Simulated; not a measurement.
# Band extrema and thermoelectric coefficients of FeAs2 (Lollingite)

Wanted: the gap, valleys, effective masses and constant-relaxation-time transport of FeAs2 (Lollingite).

Method: DFT LDA, scalar-relativistic, plane waves, PAW.

Experimental background.

“Huge Thermoelectric Power Factor: FeSb2 versus FeAs2 and RuSb2” (2009, arxiv:0910.0784) reports for FeAs2, marcasite, by electrical resistivity, Arrhenius fit (single crystal grown by chemical vapor transport): band gap (transport gap from activated resistivity above 200 K, current along a) 0.2 eV [transport activation gap from resistivity fit above 200 K, not an optical or …].

### Step 1. The structure

Symmetry: Pnnm, No. 58, orthorhombic system. Conventional cell: a = 5.301 Å, b = 5.986 Å, c = 2.882 Å, α = 90.00°, β = 90.00°, γ = 90.00°. Nearest to Fe lie 6 As at 2.36 to 2.39 Å. Nearest to As lie 3 Fe at 2.36 to 2.39 Å and 1 As at 2.49 Å. Farther neighbours are not listed.

### Step 2. A first look on a coarse mesh

A coarse mesh with broad smearing shows cheaply whether there is a gap and how far the cell is from rest. The later settings follow from it.

The input, input.yaml:

```yaml
crystal:
  lattice:
    - [5.3012, 0.0, 0.0]
    - [0.0, 5.9858, 0.0]
    - [0.0, 0.0, 2.8822]
  atoms:
    - { symbol: Fe, position: [0.0, 0.0, 0.0] }
    - { symbol: Fe, position: [0.5, 0.5, 0.5] }
    - { symbol: As, position: [0.1763, 0.3624, 0.0] }
    - { symbol: As, position: [0.8237, 0.6376, 0.0] }
    - { symbol: As, position: [0.6763, 0.1376, 0.5] }
    - { symbol: As, position: [0.3237, 0.8624, 0.5] }
kpoints:
  mp_grid: { grid: [4, 4, 6] }
hamiltonian:
  xc: lda
scf:
  occupations: { method: gaussian, width: 0.1 }
output:
  forces: true
  stress: true
  eigenvalues: true
```

Command:

```console
> dft run input.yaml --threads 16 --pin off --max-ram 61440MiB --backend cuda --events-out ev --progress --plain --runs-dir out
```

Numbers of over 12 decimals in the logs are rounded to 6 here.

Output:

```text
Engine: dft, aarch64-unknown-linux-gnu
Pseudopotentials: kind: paw
Pseudopotential: Fe, paw, valence charge 16, recommended cutoff 420 eV (normal), Fe.paw
Pseudopotential: As, paw, valence charge 15, recommended cutoff 420 eV (normal), As.paw
Functional definition: SPW92
  exchange = slater_x
  correlation = pw_c
concurrent solve slots: 12 of 16 are kept, ahead of what memory takes: no pass of the eigensolver takes more rounds on 12
device memory: the entry about to start is reckoned to put 9.2 GiB on a device that reports 182.5 GiB free
GPU FFT provider: cuFFT
GPU libraries: cuBLAS 13.8.1, cuFFT 12.4.0, cuSOLVER 12.3.2
GPU matrix products: emulated (plane waves: as basis.precision tells), large ones in fixed point in workspaces of 1.00 GiB
Crystal: 6 atoms, lattice volume = 91.458 Å³
Basis set: ecut = 420 eV, 1781 PW (Γ)
Bands: 56, of which v1, the nominal top of the filled ones, is band 46 counted from 1 (45 counted from 0)
Symmetry: 8 space group operations
Space group: Pnnm (ITA 58), of the structure as read, at distance tolerance 4.5e-5 Å
k-points: 36 of 96
Non-local potential: Fe, projectors of the file, l = 0: 3, l = 1: 2, l = 2: 3, l = 3: 1
Non-local potential: As, projectors of the file, l = 0: 2, l = 1: 2, l = 2: 3, l = 3: 1
PAW form: soft (Blöchl's): semilocal exchange-correlation on the pseudo side does not see the compensation charge
PAW frozen core: Fe, regenerated for the run's functional, and the local potential with it (the file was generated under x = pbe(κ = 0.804, μ = 0.219515), c = pbe(β = 0.066725))
PAW frozen core: As, regenerated for the run's functional, and the local potential with it (the file was generated under x = pbe(κ = 0.804, μ = 0.219515), c = pbe(β = 0.066725))
PAW one-centre angular grid: Fe, 590 points (default); XC on 64 Gauss nodes
PAW one-centre angular grid: As, 590 points (default); XC on 64 Gauss nodes
Initial density: superposition of atomic densities (neutral atoms: chi_scale 0, normalization atom), corrected by the library's trained network
Initial wavefunctions: pseudopotential atomic-orbital guess
GPU buffer pool allocated for 32400 grid points (all kernels)
GPU transforms: local potential and band sums: pruned to the plane-wave sphere, on 36×45×20
Functional: x = slater, c = lda
SCF iter   1: F=—  HF=-27936.825658 eV  |F-HF|=—  |Δ(HF+E_count)|=         —  Δρ=9.47e-3  dr2=4.15e-2  ethr=1.77e-3  ⟨swp⟩=5.7  Hψ=6810  notcnv=0  defer=6
preconditioner: auto → Resta (q_TF=auto, 2.731 Å⁻¹)  ε∞=9.5  [insulator: Δε(μ)=0.270 eV  Ē_g=8.011 eV  σ=0.100 eV  W_gap=0.94  n_scr=38 (ndim 8)  ℏωp=23.3 eV  f_vac=0.000  D(μ)=0.15/eV (n_scr^D=0)  ε∞_Penn≈9.5]
SCF iter   2: F=—  HF=-27936.818538 eV  |F-HF|=—  |Δ(HF+E_count)|=   7.12e-3  Δρ=4.27e-3  dr2=9.47e-3  ethr=4.51e-5  ⟨swp⟩=2.2  Hψ=2776  notcnv=0  defer=9
SCF iter   3: F=—  HF=-27936.816077 eV  |F-HF|=—  |Δ(HF+E_count)|=   2.46e-3  Δρ=8.69e-4  dr2=6.39e-4  ethr=1.03e-5  ⟨swp⟩=2.0  Hψ=2276  notcnv=0  defer=4
automatic band count: iteration 3 solves 55 bands in place of 56: the levels show a gap, and the empty bands left out lie too high to hold charge; the band table lists the bands solved (type scf.n_extra_bands for more)
SCF iter   4: F=—  HF=-27936.815953 eV  |F-HF|=—  |Δ(HF+E_count)|=   1.24e-4  Δρ=2.73e-4  dr2=8.15e-5  ethr=6.94e-7  ⟨swp⟩=2.1  Hψ=3038  notcnv=0  defer=4
SCF iter   5: F=—  HF=-27936.816473 eV  |F-HF|=—  |Δ(HF+E_count)|=   5.20e-4  Δρ=1.20e-4  dr2=1.34e-5  ethr=8.86e-8  ⟨swp⟩=2.0  Hψ=3218  notcnv=0  defer=4
SCF iter   6: F=—  HF=-27936.816471 eV  |F-HF|=—  |Δ(HF+E_count)|=   2.39e-6  Δρ=2.74e-5  dr2=4.34e-7  ethr=1.45e-8  ⟨swp⟩=2.8  Hψ=3336  notcnv=0  defer=4
SCF iter   7: F=—  HF=-27936.816471 eV  |F-HF|=—  |Δ(HF+E_count)|=   6.00e-8  Δρ=1.70e-5  dr2=1.40e-7  ethr=1.09e-10  ⟨swp⟩=7.8  Hψ=8332  notcnv=0
SCF iter   8: F=-27936.816471 eV  HF=-27936.816471 eV  |F-HF|=7.48e-9  |Δ(HF+E_count)|=   4.49e-8  Δρ=4.63e-6  dr2=7.76e-9  ethr=1.09e-10  ⟨swp⟩=4.1  Hψ=7131  notcnv=0
SCF 1 converged in 8 iterations: F = -27936.816471 eV  dr2 = 7.76e-9
  greatest PAW one-centre occupation: 1.001 electrons in one spin orbital (limit 2), on the Fe atom at site 1 (counted from 0), in its partial waves of l = 1
SCF converged after 8 iterations
Free energy (F): -27936.816471 eV
Harris-Foulkes:  -27936.816471 eV  (|F-HF|=7.48e-9)
Internal energy: -27936.815519 eV  (E = F + TS)
E sigma→0 (E₀):  -27936.815995 eV
Entropy (-TS):   -0.000952 eV (-0.159 meV/atom)
Fermi energy:    14.377441 eV
--- Per-component energies (eV) ---
  E_band       = -1229.172766
  E_kinetic    = 1130.334591
  E_local      = -10544.399610  (includes V_loc(G=0)·N_el)
  E_nonlocal   = -2220.506038
  E_hartree    = 5362.005411
  E_xc         = -555.840935
  E_vxc        = -629.083338  (∫ρ·V_xc dr)
  E_paw        = -9625.637772  (= ΣΔE_a)
  E_vpaw       = 310.476735  (= ΣTr[D̂ρ^β])
  E_aug_tail   = 0.001579  (compensation charges beyond the density's cutoff)
  E_ewald      = -11491.876738
  E_core_change = 9.103992  (= ΣΔE_core)
  E_smearing   = -0.000952  (= −TS)
  E_closure    = -0.000000  (closes the sum)
  Σ components = -27936.816471   (vs F -27936.816471, Δ=0.00e0)
--- Forces (eV/Å), atoms counted from 1 ---
  atom   1  Fe     0.00000000     0.00000000     0.00000000
  atom   2  Fe     0.00000000     0.00000000     0.00000000
  atom   3  As     0.38375538    -0.15258741     0.00000000
  atom   4  As    -0.38375538     0.15258741     0.00000000
  atom   5  As     0.38375538     0.15258741     0.00000000
  atom   6  As    -0.38375538    -0.15258741     0.00000000
  max |Σ_I F_I| component: 5.55e-17 eV/Å
--- Stress (GPa, compression-positive) ---
       -9.722234       0.000000       0.000000
        0.000000      -9.574571       0.000000
        0.000000       0.000000      -8.221758
  P = ⅓ Tr σ = -9.1729 GPa (-91.729 kbar)
--- Band table (eV; the first three rows and the last of 36) ---
  k-point 0: bands = [... 42 lower, 13.6783, 14.0303, 14.0830, 14.1631, 15.8355, 16.7035, 18.4361, 18.9442, ... 5 higher]
  k-point 1: bands = [... 42 lower, 13.6511, 13.7152, 13.8892, 13.9336, 14.7767, 15.9044, 16.3977, 17.6391, ... 5 higher]
  k-point 2: bands = [... 42 lower, 13.2989, 13.4737, 13.5828, 13.9083, 14.4953, 14.8598, 15.8489, 16.0198, ... 5 higher]
  k-point 35: bands = [... 42 lower, 13.4337, 13.4337, 14.2044, 14.2044, 14.7991, 14.7991, 16.6745, 16.6745, ... 5 higher]
```

Wall time 1.6 s (1 × NVIDIA GB200 with 16 threads of Arm Neoverse V2, shared host); peak memory 1 GiB.

This run has no spin polarisation, although Fe can carry a moment.

A gap read on the k-mesh alone can miss the band edges.

Numbers from this step:

```
free energy                         : -27936.8165 eV
energy at zero smearing             : -27936.8160 eV
smearing term TS                    : 9.52e-4 eV
pressure                            : -9.173 GPa
energy per atom                     : -4656.1360 eV
volume per atom                     : 15.24 Å³
VBM k                               : 0, -0.5, 0.1667
CBM k                               : 0, 0, 0.3333
gap on the ground-state mesh        : 0.2551 eV
direct gap on the ground-state mesh : 0.4647 eV
```

Force by atom:

| atom | x (eV/Å) | y (eV/Å) | z (eV/Å) | size |
| --- | --- | --- | --- | --- |
| Fe1 | 0.000 | 0.000 | 0.000 | 0.000 |
| Fe2 | 0.000 | 0.000 | 0.000 | 0.000 |
| As3 | 0.384 | -0.153 | 0.000 | 0.413 |
| As4 | -0.384 | 0.153 | 0.000 | 0.413 |
| As5 | 0.384 | 0.153 | 0.000 | 0.413 |
| As6 | -0.384 | -0.153 | 0.000 | 0.413 |

The cell starts stretched (-9.2 GPa), and the mesh shows a gap of 0.26 eV.

### Step 3. Rough relaxation

The start is far from rest, so a rough relaxation on the coarse mesh comes first.

input.yaml: that of step 2 with these lines changed.

```diff
@@ -13,3 +13,3 @@
 kpoints:
-  mp_grid: { grid: [4, 4, 6] }
+  mp_grid: { grid: [4, 4, 8] }
 hamiltonian:
@@ -22 +22,6 @@
   eigenvalues: true
+relax:
+  adjacent_minimum: "off"
+  f_tol: 0.05
+  max_steps: 80
+  cell: { stress_tol: 0.5 }
```

Output:

```text
[...]
Crystal: 6 atoms, lattice volume = 91.458 Å³
Basis set: ecut = 420 eV, 1781 PW (Γ)
Bands: 56, of which v1, the nominal top of the filled ones, is band 46 counted from 1 (45 counted from 0)
Symmetry: 8 space group operations
[...]
k-points: 45 of 128
[...]
SCF iter   1: F=—  HF=-27936.835027 eV  |F-HF|=—  |Δ(HF+E_count)|=         —  Δρ=9.11e-3  dr2=3.70e-2  ethr=1.77e-3  ⟨swp⟩=6.0  Hψ=8582  notcnv=0
[...]
SCF iter   2: F=—  HF=-27936.828358 eV  |F-HF|=—  |Δ(HF+E_count)|=   6.67e-3  Δρ=4.15e-3  dr2=8.76e-3  ethr=4.03e-5  ⟨swp⟩=2.4  Hψ=3738  notcnv=0
[...]
SCF iter   8: F=-27936.825931 eV  HF=-27936.825931 eV  |F-HF|=6.98e-9  |Δ(HF+E_count)|=   4.79e-8  Δρ=4.47e-6  dr2=7.27e-9  ethr=1.09e-10  ⟨swp⟩=4.0  Hψ=8869  notcnv=0
SCF 1 converged in 8 iterations: F = -27936.825931 eV  dr2 = 7.27e-9
[...]
relax step   1: F+E_penalty+E_count = -27936.82593059 eV  Δ(F+E_penalty+E_count) = +0.000e0 eV  max|allowed force component| = 3.739e-1 eV/Å  Δτ_max = 0.0000 Å  P = -9.221 GPa  Ω = 91.458 Å³  (8 SCF iters, dr2 threshold 1.00e-7 eV, accepted)
[...]
Crystal: 6 atoms, lattice volume = 86.271 Å³
Basis set: ecut = 420 eV, 1691 PW (Γ)
[...]
iter 1 solved again at ethr=1.78e-4 eV; its pass at ethr=3.10e-3 eV (dr2=1.64e-1 eV) is discarded
[...]
SCF iter   2: F=—  HF=-27937.011962 eV  |F-HF|=—  |Δ(HF+E_count)|=   1.45e-2  Δρ=5.66e-3  dr2=5.99e-2  ethr=1.75e-4  ⟨swp⟩=1.0  Hψ=2520  notcnv=0
[...]
SCF iter   7: F=-27937.001953 eV  HF=-27937.001953 eV  |F-HF|=2.60e-8  |Δ(HF+E_count)|=   1.09e-7  Δρ=9.64e-6  dr2=8.29e-8  ethr=6.52e-10  ⟨swp⟩=5.0  Hψ=9966  notcnv=0
SCF 2 converged in 7 iterations: F = -27937.001953 eV  dr2 = 8.29e-8
relax step   2: F+E_penalty+E_count = -27937.00195314 eV  Δ(F+E_penalty+E_count) = -1.760e-1 eV  max|allowed force component| = 1.894e-1 eV/Å  Δτ_max = 0.0142 Å  P = -0.858 GPa  Ω = 86.271 Å³  energy of the carried Pulay correction = +2.517e-3 eV  (7 SCF iters, dr2 threshold 6.00e-7 eV, accepted)
[...]
SCF 3 converged in 6 iterations: F = -27937.008126 eV  dr2 = 4.10e-8
[...]
relax step   3: F+E_penalty+E_count = -27937.00812557 eV  Δ(F+E_penalty+E_count) = -6.172e-3 eV  max|allowed force component| = 5.002e-2 eV/Å  Δτ_max = 0.0183 Å  P = +0.326 GPa  Ω = 85.917 Å³  energy of the carried Pulay correction = +2.695e-3 eV  (6 SCF iters, dr2 threshold 6.00e-7 eV, accepted)
[...]
relax step   4: F+E_penalty+E_count = -27937.01224703 eV  Δ(F+E_penalty+E_count) = -4.121e-3 eV  max|allowed force component| = 7.776e-3 eV/Å  Δτ_max = 0.0066 Å  P = +0.070 GPa  Ω = 85.994 Å³  energy of the carried Pulay correction = +2.656e-3 eV  (6 SCF iters, dr2 threshold 6.00e-7 eV, accepted)
[...]
SCF 5 converged in 6 iterations: F = -27937.010090 eV  dr2 = 4.55e-10
relax step   5: F+E_penalty+E_count = -27937.01008986 eV  Δ(F+E_penalty+E_count) = +2.157e-3 eV  max|allowed force component| = 7.527e-3 eV/Å  Δτ_max = 0.0000 Å  P = +0.047 GPa  Ω = 85.994 Å³  stress off target by 1.17e-1 GPa  SCF on the basis re-selected at this cell (its energy is not comparable with the rows above)  (6 SCF iters)
[...]
SCF converged after 6 iterations
Free energy (F): -27937.010090 eV
[...]
Internal energy: -27937.009412 eV  (E = F + TS)
E sigma→0 (E₀):  -27937.009751 eV
Entropy (-TS):   -0.000677 eV (-0.113 meV/atom)
Fermi energy:    15.588861 eV
[...]
--- Forces (eV/Å), atoms counted from 1 ---
  atom   1  Fe     0.00000000    -0.00000000     0.00000000
  atom   2  Fe     0.00000000     0.00000000     0.00000000
  atom   3  As     0.00752688    -0.00381222     0.00000000
  atom   4  As    -0.00752688     0.00381222     0.00000000
  atom   5  As     0.00752688     0.00381222     0.00000000
  atom   6  As    -0.00752688    -0.00381222     0.00000000
  max |Σ_I F_I| component: 1.73e-18 eV/Å
--- Stress (GPa, compression-positive) ---
        0.116829       0.000000       0.000000
        0.000000       0.036782       0.000000
        0.000000       0.000000      -0.012396
  P = ⅓ Tr σ = 0.0471 GPa (0.471 kbar)
--- Band table (eV; the first three rows and the last of 45) ---
  k-point 0: bands = [... 42 lower, 14.7797, 15.2125, 15.2233, 15.3090, 17.1766, 18.1262, 19.7888, 20.3851, ... 6 higher]
  k-point 1: bands = [... 42 lower, 14.7586, 14.9758, 15.1483, 15.1668, 16.5090, 17.2694, 18.7284, 19.5134, ... 6 higher]
  k-point 2: bands = [... 42 lower, 14.6028, 14.6777, 14.7493, 14.9983, 15.7000, 16.6315, 17.2079, 17.9583, ... 6 higher]
  k-point 44: bands = [... 42 lower, 14.4859, 14.4859, 15.4726, 15.4726, 16.0528, 16.0528, 18.0288, 18.0288, ... 6 higher]
--- Relaxed structure (4 steps of the walk, 4 accepted, 1 SCFs on fresh bases) ---
  F+E_penalty+E_count = -27937.01008986 eV   max|allowed force component| = 7.527e-3 eV/Å   (the final SCF, on the basis selected at the relaxed cell)
  cell:  # Å, volume = 85.9937 Å³
    - [5.201548, 0.0, 0.0]
    - [0.0, 5.858713, 0.0]
    - [0.0, 0.0, 2.821835]
  atoms:
    - { symbol: Fe, position: [0, 0, 0.0] }
    - { symbol: Fe, position: [0.500000, 0.500000, 0.500000] }
    - { symbol: As, position: [0.179737, 0.360359, 0.0] }
    - { symbol: As, position: [0.820263, 0.639641, 0.0] }
    - { symbol: As, position: [0.679737, 0.139641, 0.500000] }
    - { symbol: As, position: [0.320263, 0.860359, 0.500000] }
```

It took 3.8 s on 1 × NVIDIA GB200 with 16 threads; peak memory 1.2 GiB; 7.9 s of CPU time.

Relaxation path:

| step | energy less that of the first step (eV) | largest force component (eV/Å) | pressure (GPa) | volume (Å³) |
| --- | --- | --- | --- | --- |
| 1 | 0.0000 | 0.3739 | -9.22 | 91.46 |
| 3 | -0.1822 | 0.0500 | 0.33 | 85.92 |
| 5 | -0.1842 | 0.0075 | 0.05 | 85.99 |

The log counts 1 steps on a newly chosen plane-wave basis, not all of them marked here; energy and pressure can jump at such steps.

The run keeps the 8 symmetry operations that it works with, so distortions that break them were not tested.

| conventional cell, symmetrised | before | after | change |
| --- | --- | --- | --- |
| a (Å) | 5.301 | 5.202 | -1.9 % |
| b (Å) | 5.986 | 5.859 | -2.1 % |
| c (Å) | 2.882 | 2.822 | -2.1 % |
| volume (Å³/atom) | 15.24 | 14.33 | -6.0 % |

The atoms that moved most (Å, as changes of fractional coordinates times the final cell):

| atom | dx | dy | dz | length |
| --- | --- | --- | --- | --- |
| As3 | 0.018 | -0.012 | 0.000 | 0.022 |
| As6 | -0.018 | -0.012 | 0.000 | 0.022 |
| As5 | 0.018 | 0.012 | 0.000 | 0.022 |
| As4 | -0.018 | 0.012 | 0.000 | 0.022 |

Final coordinates:

```xyz
6
Lattice="5.2015 0.0000 0.0000 0.0000 5.8587 0.0000 0.0000 0.0000 2.8218" Properties=species:S:1:pos:R:3 pbc="T T T"
Fe    0.0000    0.0000    0.0000
Fe    2.6008    2.9294    1.4109
As    0.9349    2.1112    0.0000
As    4.2666    3.7475    0.0000
As    3.5357    0.8181    1.4109
As    1.6659    5.0406    1.4109
```

Numbers from this step:

```yaml
free_energy: -27937.0101 eV
energy_at_zero_smearing: -27937.0098 eV
smearing_term_ts: 6.77e-4 eV
pressure: 0.04707 GPa
energy_per_atom: -4656.1683 eV
volume_per_atom: 14.33 Å³
vbm_k: -0.5, -0.5, -0.5
cbm_k: 0, 0, 0.25
gap_on_the_ground_state_mesh: 0.2274 eV
direct_gap_on_the_ground_state_mesh: 0.4873 eV
```

The relaxation ends with a largest force component of 0.0075 eV/Å and a pressure of 0.05 GPa.

### Step 4. Relaxation

Gaps and masses hang on the geometry, which is therefore relaxed at this level first.

The input, input.yaml:

```yaml
crystal:
  lattice:
    - [5.201548069, 0.0, 0.0]
    - [0.0, 5.8587134819, 0.0]
    - [0.0, 0.0, 2.8218352151]
  atoms:
    - { symbol: Fe, position: [0.0, 0.0, 0.0] }
    - { symbol: Fe, position: [0.5, 0.5, 0.5] }
    - { symbol: As, position: [0.1797373558, 0.3603586711, 0.0] }
    - { symbol: As, position: [0.8202626442, 0.6396413289, 0.0] }
    - { symbol: As, position: [0.6797373558, 0.1396413289, 0.5] }
    - { symbol: As, position: [0.3202626442, 0.8603586711, 0.5] }
kpoints:
  mp_grid: { grid: [8, 6, 12] }
hamiltonian:
  xc: lda
scf:
  occupations: { method: gaussian, width: 0.01 }
output:
  forces: true
  stress: true
  eigenvalues: true
relax:
  adjacent_minimum: "off"
  f_tol: 0.005
  max_steps: 80
  cell: { stress_tol: 0.05 }
```

Output:

```text
[...]
Crystal: 6 atoms, lattice volume = 85.994 Å³
Basis set: ecut = 420 eV, 1683 PW (Γ)
Bands: 56, of which v1, the nominal top of the filled ones, is band 46 counted from 1 (45 counted from 0)
Symmetry: 8 space group operations
[...]
k-points: 140 of 576
[...]
cell:  # Å, volume = 86.0202 Å³
    - [5.202982, 0, 0]
    - [0, 5.858092, 0]
    - [0, 0, 2.822226]
  atoms:
    - { symbol: Fe, position: [0, 0, 0] }
    - { symbol: Fe, position: [0.5, 0.500000, 0.500000] }
    - { symbol: As, position: [0.179839, 0.360336, 0] }
    - { symbol: As, position: [0.820161, 0.639664, 0] }
    - { symbol: As, position: [0.679839, 0.139664, 0.500000] }
    - { symbol: As, position: [0.320161, 0.860336, 0.500000] }
[key lines of the parts left out:]
SCF converged after 7 iterations
Free energy (F): -27937.009151 eV
Fermi energy:    15.579888 eV
P = ⅓ Tr σ = 0.0021 GPa (0.021 kbar)
```

Elapsed: 4.4 s, on 1 × NVIDIA GB200 with 16 threads; peak memory 1.2 GiB; 14 s of CPU time.

Little changed from the start: no atom moved by 0.005 Å and no cell edge by 0.1 %.

Numbers from this step:

```
free energy                         : -27937.0092 eV
pressure                            : 0.002080 GPa
energy per atom                     : -4656.1682 eV
volume per atom                     : 14.34 Å³
gap on the ground-state mesh        : 0.2235 eV
direct gap on the ground-state mesh : 0.5162 eV
```

### Step 5. Tighter thresholds

The runs that follow take small differences, which need a base closer to rest than an ordinary relaxation gives.

input.yaml, the sections that differ from step 4:

```yaml
crystal:
  lattice:
    - [5.2029816063, 0.0, 0.0]
    - [0.0, 5.8580918571, 0.0]
    - [0.0, 0.0, 2.8222260009]
  atoms:
    - { symbol: Fe, position: [0.0, 0.0, 0.0] }
    - { symbol: Fe, position: [0.5, 0.5, 0.5] }
    - { symbol: As, position: [0.1798393956, 0.3603358675, 0.0] }
    - { symbol: As, position: [0.8201606044, 0.6396641325, 0.0] }
    - { symbol: As, position: [0.6798393956, 0.1396641325, 0.5] }
    - { symbol: As, position: [0.3201606044, 0.8603358675, 0.5] }
relax:
  adjacent_minimum: "off"
  f_tol: 0.001
  max_steps: 60
  cell: { stress_tol: 0.01 }
# kpoints, hamiltonian, scf, output: as in step 4
```

Output:

```text
[...]
Crystal: 6 atoms, lattice volume = 86.020 Å³
Basis set: ecut = 420 eV, 1683 PW (Γ)
Bands: 56, of which v1, the nominal top of the filled ones, is band 46 counted from 1 (45 counted from 0)
Symmetry: 8 space group operations
[...]
k-points: 140 of 576
[...]
cell:  # Å, volume = 86.0212 Å³
    - [5.202986, 0.0, 0.0]
    - [0.0, 5.858142, 0.0]
    - [0.0, 0.0, 2.822234]
  atoms:
    - { symbol: Fe, position: [0, 0, 0.0] }
    - { symbol: Fe, position: [0.500000, 0.500000, 0.5] }
    - { symbol: As, position: [0.179842, 0.360316, 0.0] }
    - { symbol: As, position: [0.820158, 0.639684, 0.0] }
    - { symbol: As, position: [0.679842, 0.139684, 0.5] }
    - { symbol: As, position: [0.320158, 0.860316, 0.5] }
[key lines of the parts left out:]
SCF converged after 8 iterations
Free energy (F): -27937.009151 eV
Fermi energy:    15.579599 eV
P = ⅓ Tr σ = -0.0004 GPa (-0.004 kbar)
```

The job ended after 4.4 s (1 × NVIDIA GB200 with 16 threads; peak memory 1.2 GiB).

Little changed from the start: no atom moved by 0.005 Å and no cell edge by 0.1 %.

This step gave:

```yaml
pressure: -3.96e-4 GPa
gap_on_the_ground_state_mesh: 0.2237 eV
direct_gap_on_the_ground_state_mesh: 0.5163 eV
```

The value for the gap on the ground-state mesh stays at 0.224 eV, as in step 4 (changed since: other force threshold).

(Continued in part 2 of 3.)

[Launcher and loader lines and one remark on files are left out of these logs.]

[Logs are printed without paths, hosts, clocks, repeated set-up lines and the standing remarks that a program may print on its own settings, such as how far it seeks lower states.]

[Hosts, paths, dates, database ids (printed as entryN), source tags and the programs' standing remarks are cut or masked in the printed files.]
